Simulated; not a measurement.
# H_i (bond centre, by O) (−1) in a 84-atom cell of NbPO5 (P4/n), part 2 of 3

Aim: the structure, spin and electronic states of H_i (bond centre, by O) in NbPO5 (P4/n) with charge −1. The model is a cell of 84 host atoms with 1 H put in.

Plane-wave PAW DFT, LDA; relaxation and single points of a defect supercell at fixed charge in a uniform background.

So far. Step 2 (Relaxation, LDA): After 100 cycles the residual stands at 0.52, against 0.46 at cycle 51 and a least value of 0.034. The cap of 100 cycles in the input ended the loop.

### 3. Relaxing the atoms

Level of this step: plane-wave PAW DFT, LDA; relaxation of all atoms of a defect supercell at fixed charge in a uniform background.

Each atom starts 0.08 Å or so off its site in a random direction: a symmetric start keeps its symmetry, and would miss off-centre moves and Jahn–Teller distortions. Forces are taken at the zone centre alone. The cell holds 1 electron more than the neutral one, with a uniform background that keeps it neutral on the whole.

The mend: a small smearing, so that levels that cross can share an electron.

Input file qm1.relax_smeared/input.yaml:

```yaml
crystal:
  lattice:
    - [6.39761135, 6.39761135, 0.0]
    - [-6.39761135, 6.39761135, 0.0]
    - [0.0, 0.0, 11.95752969]
  atoms:
    - { symbol: Nb, position: [0.25, 0.75, 0.07347999] }
    - { symbol: Nb, position: [0.75, 0.25, 0.07347999] }
    - { symbol: Nb, position: [0.25, 0.25, 0.25985334] }
    - { symbol: Nb, position: [0.75, 0.75, 0.25985334] }
    - { symbol: P, position: [0.0, 0.5, 0.16666667] }
    - { symbol: P, position: [0.5, 0.0, 0.16666667] }
    - { symbol: P, position: [0.0, 0.0, 0.16666667] }
    - { symbol: P, position: [0.5, 0.5, 0.16666667] }
    - { symbol: O, position: [0.25, 0.75, 0.25814948] }
    - { symbol: O, position: [0.75, 0.25, 0.25814948] }
    - { symbol: O, position: [0.25, 0.25, 0.07518386] }
    - { symbol: O, position: [0.75, 0.75, 0.07518386] }
    - { symbol: O, position: [0.40879793, 0.39639752, 0.23997512] }
    - { symbol: O, position: [0.90879793, 0.89639752, 0.23997512] }
    - { symbol: O, position: [0.09120207, 0.10360248, 0.23997512] }
    - { symbol: O, position: [0.59120207, 0.60360248, 0.23997512] }
    - { symbol: O, position: [0.10360248, 0.40879793, 0.23997512] }
    - { symbol: O, position: [0.60360248, 0.90879793, 0.23997512] }
    - { symbol: O, position: [0.39639752, 0.09120207, 0.23997512] }
    - { symbol: O, position: [0.89639752, 0.59120207, 0.23997512] }
    - { symbol: O, position: [0.09120207, 0.60360248, 0.09335822] }
    - { symbol: O, position: [0.59120207, 0.10360248, 0.09335822] }
    - { symbol: O, position: [0.40879793, 0.89639752, 0.09335822] }
    - { symbol: O, position: [0.90879793, 0.39639752, 0.09335822] }
    - { symbol: O, position: [0.39639752, 0.59120207, 0.09335822] }
    - { symbol: O, position: [0.89639752, 0.09120207, 0.09335822] }
    - { symbol: O, position: [0.10360248, 0.90879793, 0.09335822] }
    - { symbol: O, position: [0.60360248, 0.40879793, 0.09335822] }
    - { symbol: Nb, position: [0.25, 0.75, 0.40681332] }
    - { symbol: Nb, position: [0.75, 0.25, 0.40681332] }
    - { symbol: Nb, position: [0.25, 0.25, 0.59318668] }
    - { symbol: Nb, position: [0.75, 0.75, 0.59318668] }
    - { symbol: P, position: [0.0, 0.5, 0.5] }
    - { symbol: P, position: [0.5, 0.0, 0.5] }
    - { symbol: P, position: [0.0, 0.0, 0.5] }
    - { symbol: P, position: [0.5, 0.5, 0.5] }
    - { symbol: O, position: [0.25, 0.75, 0.59148281] }
    - { symbol: O, position: [0.75, 0.25, 0.59148281] }
    - { symbol: O, position: [0.25, 0.25, 0.40851719] }
    - { symbol: O, position: [0.75, 0.75, 0.40851719] }
    - { symbol: O, position: [0.40879793, 0.39639752, 0.57330845] }
    - { symbol: O, position: [0.90879793, 0.89639752, 0.57330845] }
    - { symbol: O, position: [0.09120207, 0.10360248, 0.57330845] }
    - { symbol: O, position: [0.59120207, 0.60360248, 0.57330845] }
    - { symbol: O, position: [0.10360248, 0.40879793, 0.57330845] }
    - { symbol: O, position: [0.60360248, 0.90879793, 0.57330845] }
    - { symbol: O, position: [0.39639752, 0.09120207, 0.57330845] }
    - { symbol: O, position: [0.89639752, 0.59120207, 0.57330845] }
    - { symbol: O, position: [0.09120207, 0.60360248, 0.42669155] }
    - { symbol: O, position: [0.59120207, 0.10360248, 0.42669155] }
    - { symbol: O, position: [0.40879793, 0.89639752, 0.42669155] }
    - { symbol: O, position: [0.90879793, 0.39639752, 0.42669155] }
    - { symbol: O, position: [0.39639752, 0.59120207, 0.42669155] }
    - { symbol: O, position: [0.89639752, 0.09120207, 0.42669155] }
    - { symbol: O, position: [0.10360248, 0.90879793, 0.42669155] }
    - { symbol: O, position: [0.60360248, 0.40879793, 0.42669155] }
    - { symbol: Nb, position: [0.25, 0.75, 0.74014666] }
    - { symbol: Nb, position: [0.75, 0.25, 0.74014666] }
    - { symbol: Nb, position: [0.25, 0.25, 0.92652001] }
    - { symbol: Nb, position: [0.75, 0.75, 0.92652001] }
    - { symbol: P, position: [0.0, 0.5, 0.83333333] }
    - { symbol: P, position: [0.5, 0.0, 0.83333333] }
    - { symbol: P, position: [0.0, 0.0, 0.83333333] }
    - { symbol: P, position: [0.5, 0.5, 0.83333333] }
    - { symbol: O, position: [0.25, 0.75, 0.92481614] }
    - { symbol: O, position: [0.75, 0.25, 0.92481614] }
    - { symbol: O, position: [0.25, 0.25, 0.74185052] }
    - { symbol: O, position: [0.75, 0.75, 0.74185052] }
    - { symbol: O, position: [0.40879793, 0.39639752, 0.90664178] }
    - { symbol: O, position: [0.90879793, 0.89639752, 0.90664178] }
    - { symbol: O, position: [0.09120207, 0.10360248, 0.90664178] }
    - { symbol: O, position: [0.59120207, 0.60360248, 0.90664178] }
    - { symbol: O, position: [0.10360248, 0.40879793, 0.90664178] }
    - { symbol: O, position: [0.60360248, 0.90879793, 0.90664178] }
    - { symbol: O, position: [0.39639752, 0.09120207, 0.90664178] }
    - { symbol: O, position: [0.89639752, 0.59120207, 0.90664178] }
    - { symbol: O, position: [0.09120207, 0.60360248, 0.76002488] }
    - { symbol: O, position: [0.59120207, 0.10360248, 0.76002488] }
    - { symbol: O, position: [0.40879793, 0.89639752, 0.76002488] }
    - { symbol: O, position: [0.90879793, 0.39639752, 0.76002488] }
    - { symbol: O, position: [0.39639752, 0.59120207, 0.76002488] }
    - { symbol: O, position: [0.89639752, 0.09120207, 0.76002488] }
    - { symbol: O, position: [0.10360248, 0.90879793, 0.76002488] }
    - { symbol: O, position: [0.60360248, 0.40879793, 0.76002488] }
    - { symbol: H, position: [0.25, 0.75, 0.671384] }
  host:
    repeats: [1, 1, 3]
    atoms:
      - { symbol: Nb, position: [0.25, 0.75, 0.22043997] }
      - { symbol: Nb, position: [0.75, 0.25, 0.22043997] }
      # ... 26 more atoms of the perfect host
total_charge: -1
basis:
  ecutwfc: 420
  xc_grid: 2
hamiltonian:
  xc: lda
kpoints:
  mp_grid: { grid: [1, 1, 1] }
scf:
  occupations: { method: fermi_dirac, width: 0.01 }
  max_iter: 100
output:
  forces: true
  charged_corrections:
    epsilon: [4.27, 4.27, 4.29]
    static_epsilon: [14.26, 14.26, 9.26]
    defect_position: [0.25, 0.75, 0.671384]
relax:
  f_tol: 0.03
  max_steps: 80
  random_displacement: { amplitude: 0.08, seed: 6953 }
checkpoint:
  write: "../qm1.relax_smeared.run"
  compress: false
  write_wavefunctions: true
  write_every: 100000
```

The run is started by

```
$ dft run input.yaml --threads 4 --pin off --max-ram 6594MiB --backend cpu --events-out ev --progress --plain --runs-dir out
```

Numbers of over 12 decimals in the logs are rounded to 6 here.

The program printed:

```text
[...]
Crystal: 85 atoms, lattice volume = 978.830 Å³
Basis set: ecut = 420 eV, 19123 PW (Γ), exchange–correlation on 128×128×160 points (8 copies of the dense FFT grid, shifted against one another)
Bands: 374, of which v1, the nominal top of the filled ones, is band 289 counted from 1 (288 counted from 0)
Symmetry: 1 space group operations
k-points: 1
[...]
SCF iter   1: F=—  HF=-95421.095086 eV  |F-HF|=—  |Δ(HF+E_count)|=         —  Δρ=1.40e-1  dr2=5.61e2  ethr=1.77e-3  ⟨swp⟩=8.0  Hψ=2062  notcnv=0  defer=33
[...]
SCF iter  29: F=-95368.251818 eV  HF=-95368.251834 eV  |F-HF|=1.65e-5  |Δ(HF+E_count)|=   1.03e-6  Δρ=3.21e-5  dr2=1.78e-5  ethr=3.89e-9  ⟨swp⟩=7.0  Hψ=953  notcnv=0
SCF 1 converged in 29 iterations: F = -95368.251818 eV  dr2 = 1.78e-5
[...]
relax step   1: F+E_penalty+E_count = -95368.25181765 eV  Δ(F+E_penalty+E_count) = +0.000e0 eV  max|allowed force component| = 1.211e2 eV/Å  Δτ_max = 0.0000 Å  (29 SCF iters, dr2 threshold 2.25e-5 eV, accepted)
[... the SCF cycles and remarks between the steps are left out from here to the last step ...]
relax step   2: F+E_penalty+E_count = -95390.84050319 eV  Δ(F+E_penalty+E_count) = -2.259e1 eV  max|allowed force component| = 2.483e1 eV/Å  Δτ_max = 0.1907 Å  (14 SCF iters, dr2 threshold 1.00e-4 eV, accepted)
relax step   3: F+E_penalty+E_count = -95398.42533222 eV  Δ(F+E_penalty+E_count) = -7.585e0 eV  max|allowed force component| = 1.203e1 eV/Å  Δτ_max = 0.1891 Å  (11 SCF iters, dr2 threshold 1.00e-4 eV, accepted)
relax step   4: F+E_penalty+E_count = -95401.51810004 eV  Δ(F+E_penalty+E_count) = -3.093e0 eV  max|allowed force component| = 2.422e0 eV/Å  Δτ_max = 0.1990 Å  (11 SCF iters, dr2 threshold 1.00e-4 eV, accepted)
relax step   5: F+E_penalty+E_count = -95402.31429500 eV  Δ(F+E_penalty+E_count) = -7.962e-1 eV  max|allowed force component| = 2.067e0 eV/Å  Δτ_max = 0.2000 Å  (9 SCF iters, dr2 threshold 1.00e-4 eV, accepted)
relax step   6: F+E_penalty+E_count = -95403.07395077 eV  Δ(F+E_penalty+E_count) = -7.597e-1 eV  max|allowed force component| = 1.916e0 eV/Å  Δτ_max = 0.1952 Å  (12 SCF iters, dr2 threshold 1.00e-4 eV, accepted)
relax step   7: F+E_penalty+E_count = -95403.70541973 eV  Δ(F+E_penalty+E_count) = -6.315e-1 eV  max|allowed force component| = 2.703e0 eV/Å  Δτ_max = 0.1954 Å  (12 SCF iters, dr2 threshold 1.00e-4 eV, accepted)
relax step   8: F+E_penalty+E_count = -95404.18220124 eV  Δ(F+E_penalty+E_count) = -4.768e-1 eV  max|allowed force component| = 2.659e0 eV/Å  Δτ_max = 0.1981 Å  (11 SCF iters, dr2 threshold 1.00e-4 eV, accepted)
relax step   9: F+E_penalty+E_count = -95404.57888757 eV  Δ(F+E_penalty+E_count) = -3.967e-1 eV  max|allowed force component| = 1.729e0 eV/Å  Δτ_max = 0.1949 Å  (9 SCF iters, dr2 threshold 1.00e-4 eV, accepted)
relax step  10: F+E_penalty+E_count = -95404.84751826 eV  Δ(F+E_penalty+E_count) = -2.686e-1 eV  max|allowed force component| = 1.006e0 eV/Å  Δτ_max = 0.1950 Å  (10 SCF iters, dr2 threshold 1.00e-4 eV, accepted)
relax step  11: F+E_penalty+E_count = -95404.95621050 eV  Δ(F+E_penalty+E_count) = -1.087e-1 eV  max|allowed force component| = 4.616e-1 eV/Å  Δτ_max = 0.2000 Å  (16 SCF iters, dr2 threshold 1.00e-4 eV, accepted)
relax step  12: F+E_penalty+E_count = -95404.99650480 eV  Δ(F+E_penalty+E_count) = -4.029e-2 eV  max|allowed force component| = 1.795e-1 eV/Å  Δτ_max = 0.2000 Å  (16 SCF iters, dr2 threshold 4.49e-5 eV, accepted)
relax step  13: F+E_penalty+E_count = -95405.02525618 eV  Δ(F+E_penalty+E_count) = -2.875e-2 eV  max|allowed force component| = 1.753e-1 eV/Å  Δτ_max = 0.0823 Å  (18 SCF iters, dr2 threshold 4.87e-6 eV, accepted)
relax step  14: F+E_penalty+E_count = -95405.03928105 eV  Δ(F+E_penalty+E_count) = -1.402e-2 eV  max|allowed force component| = 1.187e-1 eV/Å  Δτ_max = 0.1049 Å  (20 SCF iters, dr2 threshold 4.64e-6 eV, accepted)
relax step  15: F+E_penalty+E_count = -95405.04191382 eV  Δ(F+E_penalty+E_count) = -2.633e-3 eV  max|allowed force component| = 7.733e-2 eV/Å  Δτ_max = 0.0363 Å  (17 SCF iters, dr2 threshold 6.46e-6 eV, accepted)
relax step  16: F+E_penalty+E_count = -95405.04215915 eV  Δ(F+E_penalty+E_count) = -2.453e-4 eV  max|allowed force component| = 6.984e-2 eV/Å  Δτ_max = 0.0219 Å  (16 SCF iters, dr2 threshold 2.54e-6 eV, accepted)
relax step  17: F+E_penalty+E_count = -95405.04286587 eV  Δ(F+E_penalty+E_count) = -7.067e-4 eV  max|allowed force component| = 4.131e-2 eV/Å  Δτ_max = 0.0190 Å  (13 SCF iters, dr2 threshold 2.07e-6 eV, accepted)
SCF iter   1: F=—  HF=-95405.041260 eV  |F-HF|=—  |Δ(HF+E_count)|=         —  Δρ=2.46e-4  dr2=3.00e-4  ethr=5.84e-7  ⟨swp⟩=5.0  Hψ=874  notcnv=0  defer=69
[...]
SCF iter  13: F=-95405.043116 eV  HF=-95405.043116 eV  |F-HF|=8.92e-8  |Δ(HF+E_count)|=   1.16e-8  Δρ=1.94e-6  dr2=9.68e-8  ethr=1.73e-11  ⟨swp⟩=2.0  Hψ=1090  notcnv=0
SCF 18 converged in 13 iterations: F = -95405.043116 eV  dr2 = 9.68e-8
relax step  18: F+E_penalty+E_count = -95405.04311562 eV  Δ(F+E_penalty+E_count) = -2.497e-4 eV  max|allowed force component| = 5.105e-3 eV/Å  Δτ_max = 0.0063 Å  (13 SCF iters, accepted)
NSCF: frozen V_eff on 1 k-points
the band table was solved once a step of the walk had ended and its energy, with any forces and stress, was formed, with the checks that follow a solve (1506 applications of the Hamiltonian). They found nothing against the state; [...]
SCF converged after 13 iterations
Free energy (F): -95405.043116 eV
[...]
Internal energy: -95405.015671 eV  (E = F + TS)
E sigma→0 (E₀):  -95405.029393 eV
Entropy (-TS):   -0.027445 eV (-0.323 meV/atom)
Fermi energy:    9.113634 eV
[...]
--- Forces (eV/Å), atoms counted from 1 ---
  atom   1  Nb    -0.00393077    -0.00026176    -0.00510534
  atom   2  Nb     0.00285531     0.00047642    -0.00044150
  [... 26 atoms left out ...]
  atom  29  Nb    -0.00182324    -0.00039675     0.00187215
  [... 7 atoms left out ...]
  atom  37  O      0.00329238     0.00222992    -0.00009168
  [... 13 atoms left out ...]
  atom  51  O     -0.00004387    -0.00095478    -0.00166560
  [... 5 atoms left out ...]
  atom  57  Nb    -0.00035335     0.00033446    -0.00227682
  [... 7 atoms left out ...]
  atom  65  O      0.00232301     0.00018253     0.00494447
  [... 11 atoms left out ...]
  atom  77  O     -0.00011795     0.00381142    -0.00032917
  [... 1 atom left out ...]
  atom  79  O     -0.00051245    -0.00032635     0.00142952
  [... 1 atom left out ...]
  atom  81  O     -0.00194564     0.00010547     0.00255920
  [... 1 atom left out ...]
  atom  83  O      0.00146267    -0.00066539    -0.00171376
  [... 1 atom left out ...]
  atom  85  H     -0.00453263    -0.00207737    -0.00000681
  max |Σ_I F_I| component: 3.78e-5 eV/Å
--- Charged-cell corrections in eV (Makov–Payne, q = -1.000 e, ε = [14.260, 14.260, 9.260]) ---
  F (periodic)     = -95405.043116  (uncorrected; the corrections below are reported, never added to it)
  E_corr1          = +0.151141  (monopole, q²α_M/2ε̄L, of the cell on which ε is isotropic)
  F Makov-Payne    = -95404.891975  (F + E_corr1; no measured alignment; for a localised charge, not one spread in a band: unchecked)
  no potential alignment in this run, which stands beside a crystal: run the host's input off dft write-host-input, and read the two finished runs by dft place-levels (neither reads a slab, a wire or a sheet, whose cell leaves a vacuum)
--- Band table (eV) ---
[...]
--- Relaxed structure (18 steps of the walk, 18 accepted, 0 SCFs on fresh bases) ---
  F+E_penalty+E_count = -95405.04311562 eV   max|allowed force component| = 5.105e-3 eV/Å
  atoms:
    - { symbol: Nb, position: [0.251910, 0.749201, 0.088712] }
    - { symbol: Nb, position: [0.751474, 0.249204, 0.075285] }
    [... 26 atoms left out ...]
    - { symbol: Nb, position: [0.251819, 0.749936, 0.411479] }
    [... 7 atoms left out ...]
    - { symbol: O, position: [0.223476, 0.755068, 0.594251] }
    [... 13 atoms left out ...]
    - { symbol: O, position: [0.419408, 0.887424, 0.432403] }
    [... 5 atoms left out ...]
    - { symbol: Nb, position: [0.254049, 0.748791, 0.769338] }
    [... 7 atoms left out ...]
    - { symbol: O, position: [0.254350, 0.748343, 0.926796] }
    [... 11 atoms left out ...]
    - { symbol: O, position: [0.085243, 0.607193, 0.763467] }
    [... 1 atom left out ...]
    - { symbol: O, position: [0.420289, 0.890929, 0.759750] }
    [... 1 atom left out ...]
    - { symbol: O, position: [0.395754, 0.582531, 0.758906] }
    [... 1 atom left out ...]
    - { symbol: O, position: [0.110035, 0.916070, 0.763247] }
    [... 1 atom left out ...]
    - { symbol: H, position: [0.116738, 0.780625, 0.596519] }
```

Wall time 3.9 min (4 threads of Arm Neoverse V2, shared host); peak memory 1.3 GiB; 14 min of CPU time.

Step by step:

```
step  energy less that of the first step (eV)  largest force component (eV/Å)
   1                                   0.0000                        121.0884
   2                                 -22.5887                         24.8257
   3                                 -30.1735                         12.0340
   4                                 -33.2663                          2.4221
   5                                 -34.0625                          2.0674
   6                                 -34.8221                          1.9160
   7                                 -35.4536                          2.7029
   8                                 -35.9304                          2.6587
   9                                 -36.3271                          1.7291
  10                                 -36.5957                          1.0060
  11                                 -36.7044                          0.4616
  12                                 -36.7447                          0.1795
  13                                 -36.7734                          0.1753
  14                                 -36.7875                          0.1187
  15                                 -36.7901                          0.0773
  16                                 -36.7903                          0.0698
  17                                 -36.7910                          0.0413
  18                                 -36.7913                          0.0051
```

The atoms that moved most (Å, from the sites as typed, ahead of the random displacement, the mean shift of all atoms taken out):

| atom | dx | dy | dz | length |
| --- | --- | --- | --- | --- |
| H85 | -1.054 | -0.657 | -0.903 | 1.535 |
| Nb57 | 0.028 | 0.018 | 0.341 | 0.342 |
| O37 | -0.207 | -0.137 | 0.025 | 0.250 |
| O42 | 0.229 | 0.048 | -0.025 | 0.236 |
| Nb1 | 0.012 | 0.007 | 0.174 | 0.174 |
| O46 | 0.027 | 0.150 | 0.005 | 0.152 |
| O55 | -0.019 | 0.123 | -0.086 | 0.151 |
| O51 | 0.120 | 0.011 | 0.060 | 0.135 |

The largest force component ends at 0.0051 eV/Å, within the tolerance of 0.03 eV/Å. The energy fell by 36.79 eV, counted from the randomly displaced start.

Neighbours of H85 at the end:

```csv
atom,distance (Å)
O37,0.993
O42,1.937
O83,2.341
Nb57,2.428
O55,2.455
P35,2.520
Nb29,2.543
O77,2.555
```

[end of part 2 of 3]

[Logs are printed without paths, hosts, clocks, repeated set-up lines and the standing remarks that a program may print on its own settings, such as how far it seeks lower states.]

[Hosts, paths, dates, database ids (printed as entryN), source tags and the programs' standing remarks are cut or masked in the printed files.]

[A defect's name tells the site on which it was built; relaxed atoms can leave that site.]

[For some hosts the program warned that the k-mesh of the response run may be too coarse for force constants and the static dielectric constant; such warnings are not shown here.]
